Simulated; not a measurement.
**N_O (−1) in a 72-atom cell of SnO2 (P4_2/mnm)**

How does the lattice of SnO2 (P4_2/mnm) respond to N_O at charge −1, and which states lie at the filling edge? The model is a cell of 72 host atoms with 1 O taken out and 1 N put in.

Main program and level: unnamed code; plane-wave PAW DFT, r2SCAN; relaxation and single points of a defect supercell at fixed charge in a uniform background.

### 1. Starting point

The cell holds 72 atoms: 24 Sn, 47 O and 1 N. Its edges and angles: a = 9.516 Å, b = 9.516 Å, c = 9.602 Å, α = 90.0°, β = 90.0°, γ = 90.0°. It derives from SnO2 (space group P4_2/mnm). Nearest the centre at fractional (0.403, 0.597, 0.500): N28 at 0.00 Å, Sn25 at 2.06 Å, Sn62 at 2.07 Å, Sn68 at 2.07 Å, O45 at 2.61 Å, O65 at 2.92 Å, O71 at 2.92 Å, O30 at 2.92 Å. The cell carries charge −1.

Screening for the image-charge correction: ε∞ = (4.60, 4.60, 4.91), ε0 = (13.48, 13.48, 10.42), from a response run on this crystal (DFPT, PBEsol) at that run's own cell.

The cell's shortest repeat is 9.5 Å.

### 2. Geometry, r2SCAN

Each atom starts 0.05 Å or so off its site in a random direction: a symmetric start keeps its symmetry, and would miss off-centre moves and Jahn–Teller distortions. Forces are taken at one point at (¼, ¼, ¼). The cell holds 1 electron more than the neutral one, with a uniform background that keeps it neutral on the whole.

qm1.relax/input.yaml reads:

```yaml
crystal:
  lattice:
    - [9.51550307, 0.0, 0.0]
    - [0.0, 9.51550307, 0.0]
    - [0.0, 0.0, 9.60204439]
  atoms:
    - { symbol: Sn, position: [0.25, 0.25, 0.16666667] }
    - { symbol: Sn, position: [0.0, 0.0, 0.0] }
    - { symbol: O, position: [0.09702862, 0.40297138, 0.16666667] }
    - { symbol: O, position: [0.40297138, 0.09702862, 0.16666667] }
    - { symbol: O, position: [0.15297138, 0.15297138, 0.0] }
    - { symbol: O, position: [0.34702862, 0.34702862, 0.0] }
    - { symbol: Sn, position: [0.25, 0.25, 0.5] }
    - { symbol: Sn, position: [0.0, 0.0, 0.33333333] }
    - { symbol: O, position: [0.09702862, 0.40297138, 0.5] }
    - { symbol: O, position: [0.40297138, 0.09702862, 0.5] }
    - { symbol: O, position: [0.15297138, 0.15297138, 0.33333333] }
    - { symbol: O, position: [0.34702862, 0.34702862, 0.33333333] }
    - { symbol: Sn, position: [0.25, 0.25, 0.83333333] }
    - { symbol: Sn, position: [0.0, 0.0, 0.66666667] }
    - { symbol: O, position: [0.09702862, 0.40297138, 0.83333333] }
    - { symbol: O, position: [0.40297138, 0.09702862, 0.83333333] }
    - { symbol: O, position: [0.15297138, 0.15297138, 0.66666667] }
    - { symbol: O, position: [0.34702862, 0.34702862, 0.66666667] }
    - { symbol: Sn, position: [0.25, 0.75, 0.16666667] }
    - { symbol: Sn, position: [0.0, 0.5, 0.0] }
    - { symbol: O, position: [0.09702862, 0.90297138, 0.16666667] }
    - { symbol: O, position: [0.40297138, 0.59702862, 0.16666667] }
    - { symbol: O, position: [0.15297138, 0.65297138, 0.0] }
    - { symbol: O, position: [0.34702862, 0.84702862, 0.0] }
    - { symbol: Sn, position: [0.25, 0.75, 0.5] }
    - { symbol: Sn, position: [0.0, 0.5, 0.33333333] }
    - { symbol: O, position: [0.09702862, 0.90297138, 0.5] }
    - { symbol: "N", position: [0.40297138, 0.59702862, 0.5] }
    - { symbol: O, position: [0.15297138, 0.65297138, 0.33333333] }
    - { symbol: O, position: [0.34702862, 0.84702862, 0.33333333] }
    - { symbol: Sn, position: [0.25, 0.75, 0.83333333] }
    - { symbol: Sn, position: [0.0, 0.5, 0.66666667] }
    - { symbol: O, position: [0.09702862, 0.90297138, 0.83333333] }
    - { symbol: O, position: [0.40297138, 0.59702862, 0.83333333] }
    - { symbol: O, position: [0.15297138, 0.65297138, 0.66666667] }
    - { symbol: O, position: [0.34702862, 0.84702862, 0.66666667] }
    - { symbol: Sn, position: [0.75, 0.25, 0.16666667] }
    - { symbol: Sn, position: [0.5, 0.0, 0.0] }
    - { symbol: O, position: [0.59702862, 0.40297138, 0.16666667] }
    - { symbol: O, position: [0.90297138, 0.09702862, 0.16666667] }
    - { symbol: O, position: [0.65297138, 0.15297138, 0.0] }
    - { symbol: O, position: [0.84702862, 0.34702862, 0.0] }
    - { symbol: Sn, position: [0.75, 0.25, 0.5] }
    - { symbol: Sn, position: [0.5, 0.0, 0.33333333] }
    - { symbol: O, position: [0.59702862, 0.40297138, 0.5] }
    - { symbol: O, position: [0.90297138, 0.09702862, 0.5] }
    - { symbol: O, position: [0.65297138, 0.15297138, 0.33333333] }
    - { symbol: O, position: [0.84702862, 0.34702862, 0.33333333] }
    - { symbol: Sn, position: [0.75, 0.25, 0.83333333] }
    - { symbol: Sn, position: [0.5, 0.0, 0.66666667] }
    - { symbol: O, position: [0.59702862, 0.40297138, 0.83333333] }
    - { symbol: O, position: [0.90297138, 0.09702862, 0.83333333] }
    - { symbol: O, position: [0.65297138, 0.15297138, 0.66666667] }
    - { symbol: O, position: [0.84702862, 0.34702862, 0.66666667] }
    - { symbol: Sn, position: [0.75, 0.75, 0.16666667] }
    - { symbol: Sn, position: [0.5, 0.5, 0.0] }
    - { symbol: O, position: [0.59702862, 0.90297138, 0.16666667] }
    - { symbol: O, position: [0.90297138, 0.59702862, 0.16666667] }
    - { symbol: O, position: [0.65297138, 0.65297138, 0.0] }
    - { symbol: O, position: [0.84702862, 0.84702862, 0.0] }
    - { symbol: Sn, position: [0.75, 0.75, 0.5] }
    - { symbol: Sn, position: [0.5, 0.5, 0.33333333] }
    - { symbol: O, position: [0.59702862, 0.90297138, 0.5] }
    - { symbol: O, position: [0.90297138, 0.59702862, 0.5] }
    - { symbol: O, position: [0.65297138, 0.65297138, 0.33333333] }
    - { symbol: O, position: [0.84702862, 0.84702862, 0.33333333] }
    - { symbol: Sn, position: [0.75, 0.75, 0.83333333] }
    - { symbol: Sn, position: [0.5, 0.5, 0.66666667] }
    - { symbol: O, position: [0.59702862, 0.90297138, 0.83333333] }
    - { symbol: O, position: [0.90297138, 0.59702862, 0.83333333] }
    - { symbol: O, position: [0.65297138, 0.65297138, 0.66666667] }
    - { symbol: O, position: [0.84702862, 0.84702862, 0.66666667] }
  host:
    repeats: [2, 2, 3]
    atoms:
      - { symbol: Sn, position: [0.5, 0.5, 0.5] }
      - { symbol: Sn, position: [0.0, 0.0, 0.0] }
      - { symbol: O, position: [0.19405723, 0.80594277, 0.5] }
      - { symbol: O, position: [0.80594277, 0.19405723, 0.5] }
      - { symbol: O, position: [0.30594277, 0.30594277, 0.0] }
      - { symbol: O, position: [0.69405723, 0.69405723, 0.0] }
total_charge: -1
basis:
  ecutwfc: 500
  xc_grid: 2
hamiltonian:
  xc: r2scan
  pseudopotentials: { kind: paw, paw: { folder: soft_1 } }
kpoints:
  mp_grid: { grid: [1, 1, 1], shift: [0.25, 0.25, 0.25] }
scf:
  occupations: { method: fixed }
  max_iter: 100
output:
  forces: true
  charged_corrections:
    epsilon: [4.6, 4.6, 4.91]
    static_epsilon: [13.48, 13.48, 10.42]
    defect_position: [0.402971, 0.597029, 0.5]
relax:
  f_tol: 0.02
  max_steps: 80
  random_displacement: { amplitude: 0.05, seed: 7933 }
checkpoint:
  write: "../qm1.relax.run"
  compress: false
  write_wavefunctions: true
  write_every: 100000
```

On the command line:

```
dft run input.yaml --threads 4 --pin off --max-ram 15073MiB --backend cpu --events-out ev --progress --plain --runs-dir out
```

Numbers of over 12 decimals in the logs are rounded to 6 here.

Output:

```text
[... repeated set-up lines and file paths are left out, and long positions are rounded to six places ...]
Engine: dft, aarch64-unknown-linux-gnu
Pseudopotentials: kind: paw
Pseudopotential: Sn, paw, valence charge 14, recommended cutoff 500 eV (meta_gga), soft_1/Sn.paw
Pseudopotential: O, paw, valence charge 6, recommended cutoff 500 eV (meta_gga), soft_1/O.paw
Pseudopotential: N, paw, valence charge 5, recommended cutoff 500 eV (meta_gga), soft_1/N.paw
Functional definition: r2SCAN
  parameter k0 = 0.174
  parameter k1 = 0.065
  parameter a1 = 4.9479
  exchange = r2scan_x(k0 = k0, k1 = k1, a1 = a1)
  correlation = r2scan_c
Crystal: 72 atoms, lattice volume = 869.415 Å³
Basis set: ecut = 500 eV, 22119 PW (Γ), exchange–correlation on 144×144×144 points (8 copies of the dense FFT grid, shifted against one another)
Bands: 384, of which v1, the nominal top of the filled ones, is band 312 counted from 1 (311 counted from 0)
Symmetry: 1 space group operations
k-points: 1
Non-local potential: Sn, projectors of the file, l = 0: 2, l = 1: 2, l = 2: 2, l = 3: 1
Non-local potential: O, projectors of the file, l = 0: 2, l = 1: 2, l = 2: 1
Non-local potential: N, projectors of the file, l = 0: 2, l = 1: 2, l = 2: 1
PAW form: soft (Blöchl's): semilocal exchange-correlation on the pseudo side does not see the compensation charge
PAW frozen core: Sn, regenerated for the run's functional (the file was generated under x = pbe(κ = 0.804, μ = 0.219515), c = pbe(β = 0.066725))
PAW frozen core: O, regenerated for the run's functional (the file was generated under x = pbe(κ = 0.804, μ = 0.219515), c = pbe(β = 0.066725))
PAW frozen core: N, regenerated for the run's functional (the file was generated under x = pbe(κ = 0.804, μ = 0.219515), c = pbe(β = 0.066725))
PAW one-centre angular grid: Sn, 590 points (default); XC on 160 Gauss nodes
PAW one-centre angular grid: O, 302 points (default); XC on 160 Gauss nodes
PAW one-centre angular grid: N, 302 points (default); XC on 160 Gauss nodes
Initial density: superposition of atomic densities (chi_scale 0.1, normalization cell, long waves kept (reshape's long-wave potential 0.18 eV rms))
Initial wavefunctions: pseudopotential atomic-orbital guess
Functional: x = r2scan, c = r2scan; τ floored in thin density (d = 2e-4 eV/Å³)
SCF iter   1: F=—  HF=-172037.436613 eV  |F-HF|=—  |Δ(HF+E_count)|=         —  Δρ=8.39e-2  dr2=5.75e1  dr2_τ=6.70e0  ethr=3.10e-3  ⟨swp⟩=4.0  Hψ=1246  notcnv=0  defer=69
preconditioner: auto → Resta (q_TF=auto, 2.582 Å⁻¹)  ε∞=3.2  [insulator: Δε(μ)=3.095 eV  Ē_g=21.048 eV  n_scr=250 (ndim 8)  ℏωp=31.5 eV  f_vac=0.000  ε∞_Penn≈3.2]
SCF iter   2: F=—  HF=-172030.987058 eV  |F-HF|=—  |Δ(HF+E_count)|=    6.45e0  Δρ=4.06e-2  dr2=8.37e0  dr2_τ=1.02e0  ethr=3.10e-3  ⟨swp⟩=3.0  Hψ=611  notcnv=0  defer=68
SCF iter   3: F=—  HF=-172032.429645 eV  |F-HF|=—  |Δ(HF+E_count)|=    1.44e0  Δρ=1.49e-2  dr2=1.40e0  dr2_τ=1.43e-1  ethr=1.34e-3  ⟨swp⟩=2.0  Hψ=564  notcnv=0  defer=69
SCF iter   4: F=—  HF=-172032.633276 eV  |F-HF|=—  |Δ(HF+E_count)|=   2.04e-1  Δρ=4.18e-3  dr2=1.83e-1  dr2_τ=1.89e-2  ethr=2.24e-4  ⟨swp⟩=2.0  Hψ=563  notcnv=0  defer=70
SCF iter   5: F=—  HF=-172032.633981 eV  |F-HF|=—  |Δ(HF+E_count)|=   7.05e-4  Δρ=2.23e-3  dr2=4.49e-2  dr2_τ=5.30e-3  ethr=2.93e-5  ⟨swp⟩=2.0  Hψ=563  notcnv=0  defer=70
SCF iter   6: F=—  HF=-172032.630310 eV  |F-HF|=—  |Δ(HF+E_count)|=   3.67e-3  Δρ=6.94e-4  dr2=4.38e-3  dr2_τ=1.93e-4  ethr=7.19e-6  ⟨swp⟩=2.0  Hψ=463  notcnv=0  defer=70
SCF iter   7: F=—  HF=-172032.631750 eV  |F-HF|=—  |Δ(HF+E_count)|=   1.44e-3  Δρ=1.96e-4  dr2=3.05e-4  dr2_τ=2.63e-5  ethr=7.02e-7  ⟨swp⟩=2.0  Hψ=461  notcnv=0  defer=68
SCF iter   8: F=—  HF=-172032.631808 eV  |F-HF|=—  |Δ(HF+E_count)|=   5.75e-5  Δρ=8.42e-5  dr2=6.17e-5  dr2_τ=6.09e-6  ethr=4.88e-8  ⟨swp⟩=3.0  Hψ=512  notcnv=0  defer=68
SCF iter   9: F=-172032.631801 eV  HF=-172032.631801 eV  |F-HF|=8.34e-7  |Δ(HF+E_count)|=   6.36e-6  Δρ=1.89e-5  dr2=3.23e-6  dr2_τ=1.40e-7  ethr=1.60e-9  ⟨swp⟩=3.0  Hψ=1230  notcnv=0
SCF 1 converged in 9 iterations: F = -172032.631801 eV  dr2 = 3.23e-6
  greatest PAW one-centre occupation: 0.996 electrons in one spin orbital (limit 2), on the Sn atom at site 55 (counted from 0), in its partial waves of l = 2
relax step   1: F+E_penalty+E_count = -172032.63180056 eV  Δ(F+E_penalty+E_count) = +0.000e0 eV  max|allowed force component| = 2.399e0 eV/Å  Δτ_max = 0.0000 Å  (9 SCF iters, dr2 threshold 1.00e-5 eV, accepted)
[... the SCF cycles and remarks between the steps are left out from here to the last step ...]
relax step   2: F+E_penalty+E_count = -172034.34877159 eV  Δ(F+E_penalty+E_count) = -1.717e0 eV  max|allowed force component| = 6.969e-1 eV/Å  Δτ_max = 0.0984 Å  (7 SCF iters, dr2 threshold 1.00e-4 eV, accepted)
relax step   3: F+E_penalty+E_count = -172034.63858304 eV  Δ(F+E_penalty+E_count) = -2.898e-1 eV  max|allowed force component| = 5.327e-2 eV/Å  Δτ_max = 0.0592 Å  (6 SCF iters, dr2 threshold 3.04e-5 eV, accepted)
SCF iter   1: F=—  HF=-172034.638008 eV  |F-HF|=—  |Δ(HF+E_count)|=         —  Δρ=6.56e-4  dr2=1.54e-3  dr2_τ=2.57e-2  ethr=4.09e-6  ⟨swp⟩=5.0  Hψ=739  notcnv=0  defer=70
SCF iter   2: F=—  HF=-172034.639845 eV  |F-HF|=—  |Δ(HF+E_count)|=   1.84e-3  Δρ=3.32e-4  dr2=4.50e-4  dr2_τ=3.12e-5  ethr=2.46e-7  ⟨swp⟩=2.0  Hψ=729  notcnv=0  defer=70
SCF iter   3: F=—  HF=-172034.639839 eV  |F-HF|=—  |Δ(HF+E_count)|=   6.10e-6  Δρ=9.61e-5  dr2=5.33e-5  dr2_τ=9.93e-6  ethr=7.21e-8  ⟨swp⟩=2.0  Hψ=600  notcnv=0  defer=68
SCF iter   4: F=—  HF=-172034.640967 eV  |F-HF|=—  |Δ(HF+E_count)|=   1.13e-3  Δρ=4.24e-5  dr2=1.06e-5  dr2_τ=1.64e-6  ethr=8.54e-9  ⟨swp⟩=2.0  Hψ=503  notcnv=0  defer=68
SCF iter   5: F=—  HF=-172034.640968 eV  |F-HF|=—  |Δ(HF+E_count)|=   9.43e-7  Δρ=1.22e-5  dr2=9.43e-7  dr2_τ=1.07e-7  ethr=1.70e-9  ⟨swp⟩=2.0  Hψ=496  notcnv=0  defer=68
SCF iter   6: F=—  HF=-172034.640969 eV  |F-HF|=—  |Δ(HF+E_count)|=   4.95e-7  Δρ=4.69e-6  dr2=1.40e-7  dr2_τ=1.52e-8  ethr=1.51e-10  ⟨swp⟩=2.0  Hψ=568  notcnv=0  defer=68
SCF iter   7: F=-172034.640969 eV  HF=-172034.640969 eV  |F-HF|=4.86e-9  |Δ(HF+E_count)|=   3.89e-8  Δρ=2.16e-6  dr2=2.90e-8  dr2_τ=3.46e-9  ethr=1.60e-11  ⟨swp⟩=4.0  Hψ=1156  notcnv=0
SCF 4 converged in 7 iterations: F = -172034.640969 eV  dr2 = 2.90e-8
relax step   4: F+E_penalty+E_count = -172034.64096866 eV  Δ(F+E_penalty+E_count) = -2.386e-3 eV  max|allowed force component| = 9.364e-3 eV/Å  Δτ_max = 0.0083 Å  (7 SCF iters, accepted)
NSCF: frozen V_eff on 1 k-points
the band table was solved once a step of the walk had ended and its energy, with any forces and stress, was formed, with the checks that follow a solve (1680 applications of the Hamiltonian). They found nothing against the state; [...]
iter 1 solved again at ethr=4.71e-12 eV; its pass at ethr=3.10e-3 eV (dr2=2.94e-8 eV) is discarded
SCF iter   1: F=—  HF=-172034.640969 eV  |F-HF|=—  |Δ(HF+E_count)|=         —  Δρ=2.15e-6  dr2=2.90e-8  dr2_τ=3.45e-9  ethr=4.71e-12  ⟨swp⟩=1.0  Hψ=1067  notcnv=0
SCF iter   2: F=-172034.640969 eV  HF=-172034.640969 eV  |F-HF|=2.59e-9  |Δ(HF+E_count)|=   2.94e-9  Δρ=9.29e-7  dr2=5.54e-9  dr2_τ=7.22e-10  ethr=4.65e-12  ⟨swp⟩=4.0  Hψ=861  notcnv=0
SCF 5 converged in 2 iterations: F = -172034.640969 eV  dr2 = 5.54e-9
NSCF: frozen V_eff on 1 k-points
the band table was solved once a step of the walk had ended and its energy, with any forces and stress, was formed, with the checks that follow a solve (1220 applications of the Hamiltonian). They found nothing against the state; [...]
SCF converged after 2 iterations
Free energy (F): -172034.640969 eV
Harris-Foulkes:  -172034.640969 eV  (|F-HF|=2.59e-9)
Internal energy: -172034.640969 eV  (E = F + TS)
E sigma→0 (E₀):  -172034.640969 eV
Fermi energy:    10.124901 eV
--- Per-component energies (eV) ---
  E_band       = -1908.575281
  E_kinetic    = 12232.678133
  E_local      = -38123.156735  (includes V_loc(G=0)·N_el)
  E_nonlocal   = 5961.641428
  E_hartree    = 17410.565100
  E_xc         = -6153.164739
  E_vxc        = -6906.461784  (∫ρ·V_xc dr)
  E_paw        = -113488.781337  (= ΣΔE_a)
  E_vpaw       = -10326.793826  (= ΣTr[D̂ρ^β])
  E_aug_tail   = 0.014517  (compensation charges beyond the density's cutoff)
  E_vtau       = 432.373133  (kinetic-family band-sum trace: ∫τ·v_τ [+ j·A + Jᵃ·Aᵃ] dr)
  E_ewald      = -49890.554248
  E_core_change = 16.116911  (= ΣΔE_core)
  E_smearing   = -0.000000  (= −TS)
  E_closure    = -0.000000  (closes the sum)
  E_deformation_potential = -17.670896  (in the stress; not in F)
  Σ components = -172034.640969   (vs F -172034.640969, Δ=0.00e0)
--- Forces (eV/Å), atoms counted from 1 ---
  atom   1  Sn     0.00037811     0.00157664     0.00260162
  atom   2  Sn    -0.00249990     0.00012604    -0.00191182
  [... 22 atoms left out ...]
  atom  25  Sn    -0.00165026    -0.00630320     0.00362438
  [... 2 atoms left out ...]
  atom  28  N      0.00292367     0.00105831    -0.00381521
  atom  29  O      0.00827879    -0.00059641    -0.00368796
  [... 5 atoms left out ...]
  atom  35  O      0.00165888     0.00604806     0.00131906
  atom  36  O      0.00133112     0.00131296     0.00028193
  [... 8 atoms left out ...]
  atom  45  O     -0.00051275     0.00328079     0.00434563
  [... 16 atoms left out ...]
  atom  62  Sn     0.00337667     0.00349300    -0.00938959
  [... 2 atoms left out ...]
  atom  65  O      0.00085228    -0.00186345    -0.00188203
  [... 2 atoms left out ...]
  atom  68  Sn     0.00257261     0.00631260     0.00220086
  [... 2 atoms left out ...]
  atom  71  O     -0.00247799    -0.00134426     0.00173573
  [... 1 atom left out ...]
  max |Σ_I F_I| component: 7.88e-4 eV/Å
--- Charged-cell corrections in eV (Makov–Payne, q = -1.000 e, ε = [13.480, 13.480, 10.420]) ---
  F (periodic)     = -172034.640969  (uncorrected; the corrections below are reported, never added to it)
  E_corr1          = +0.171879  (monopole, q²α_M/2ε̄L, of the cell on which ε is isotropic)
  F Makov-Payne    = -172034.469089  (F + E_corr1; no measured alignment; for a localised charge, not one spread in a band: unchecked)
  no potential alignment in this run, which stands beside a crystal: run the host's input off dft write-host-input, and read the two finished runs by dft place-levels (neither reads a slab, a wire or a sheet, whose cell leaves a vacuum)
--- Band table (eV) ---
  k-point 0: bands = ["-12.7511", "-12.7421", "-12.6615", "-12.6557", [... 376 left out ...] "20.8846", "20.9047", "20.9741", "21.0498"]
--- Relaxed structure (4 steps of the walk, 4 accepted, 0 SCFs on fresh bases) ---
  F+E_penalty+E_count = -172034.64096866 eV   max|allowed force component| = 9.364e-3 eV/Å
  atoms:
    - { symbol: Sn, position: [0.249812, 0.248589, 0.166619] }
    - { symbol: Sn, position: [-0.002025, 0.001205, 1.2240133089823983e-5] }
    [... 22 atoms left out ...]
    - { symbol: Sn, position: [0.253334, 0.745885, 0.499976] }
    [... 2 atoms left out ...]
    - { symbol: N, position: [0.402031, 0.596896, 0.500038] }
    - { symbol: O, position: [0.147100, 0.656221, 0.330174] }
    [... 5 atoms left out ...]
    - { symbol: O, position: [0.147133, 0.656182, 0.669896] }
    - { symbol: O, position: [0.343112, 0.851877, 0.669861] }
    [... 8 atoms left out ...]
    - { symbol: O, position: [0.600311, 0.398872, 0.499971] }
    [... 16 atoms left out ...]
    - { symbol: Sn, position: [0.496286, 0.502981, 0.336702] }
    [... 2 atoms left out ...]
    - { symbol: O, position: [0.657457, 0.651504, 0.331172] }
    [... 2 atoms left out ...]
    - { symbol: Sn, position: [0.496177, 0.502827, 0.663344] }
    [... 2 atoms left out ...]
    - { symbol: O, position: [0.657314, 0.651523, 0.668803] }
    [... 1 atom left out ...]
```

Wall time 2.5 min (4 threads of Arm Neoverse V1, shared host); peak memory 2.7 GiB; 9.7 min of CPU time.

The steps of the relaxation:

```
step  energy less that of the first step (eV)  largest force component (eV/Å)
   1                                   0.0000                          2.3991
   2                                  -1.7170                          0.6969
   3                                  -2.0068                          0.0533
   4                                  -2.0092                          0.0094
```

The atoms that moved most (Å, from the sites as typed, ahead of the random displacement, the mean shift of all atoms taken out):

```
atom      dx      dy      dz  length
 O29  -0.052   0.034  -0.030   0.069
 O35  -0.051   0.034   0.031   0.069
 O30  -0.034   0.051  -0.031   0.069
 O36  -0.033   0.050   0.031   0.067
Sn62  -0.031   0.032   0.032   0.055
Sn68  -0.032   0.030  -0.032   0.055
 O18   0.012  -0.048   0.021   0.054
 O12   0.012  -0.047  -0.021   0.053
```

The largest force component ends at 0.0094 eV/Å, within the tolerance of 0.02 eV/Å. The energy fell by 2.01 eV, counted from the randomly displaced start.

Neighbours of N28 at the end:

```
atom  distance (Å)
Sn25         2.003
Sn68         2.016
Sn62         2.016
 O45         2.667
 O12         2.965
 O18         2.966
 O71         2.966
 O65         2.968
 O36         2.977
 O35         2.977
 O29         2.977
 O30         2.978
```

(Continued in part 2 of 2.)

[Logs are printed without paths, hosts, clocks, repeated set-up lines and the standing remarks that a program may print on its own settings, such as how far it seeks lower states.]

[Hosts, paths, dates, database ids (printed as entryN), source tags and the programs' standing remarks are cut or masked in the printed files.]

[A defect's name tells the site on which it was built; relaxed atoms can leave that site.]

[For some hosts the program warned that the k-mesh of the response run may be too coarse for force constants and the static dielectric constant; such warnings are not shown here.]
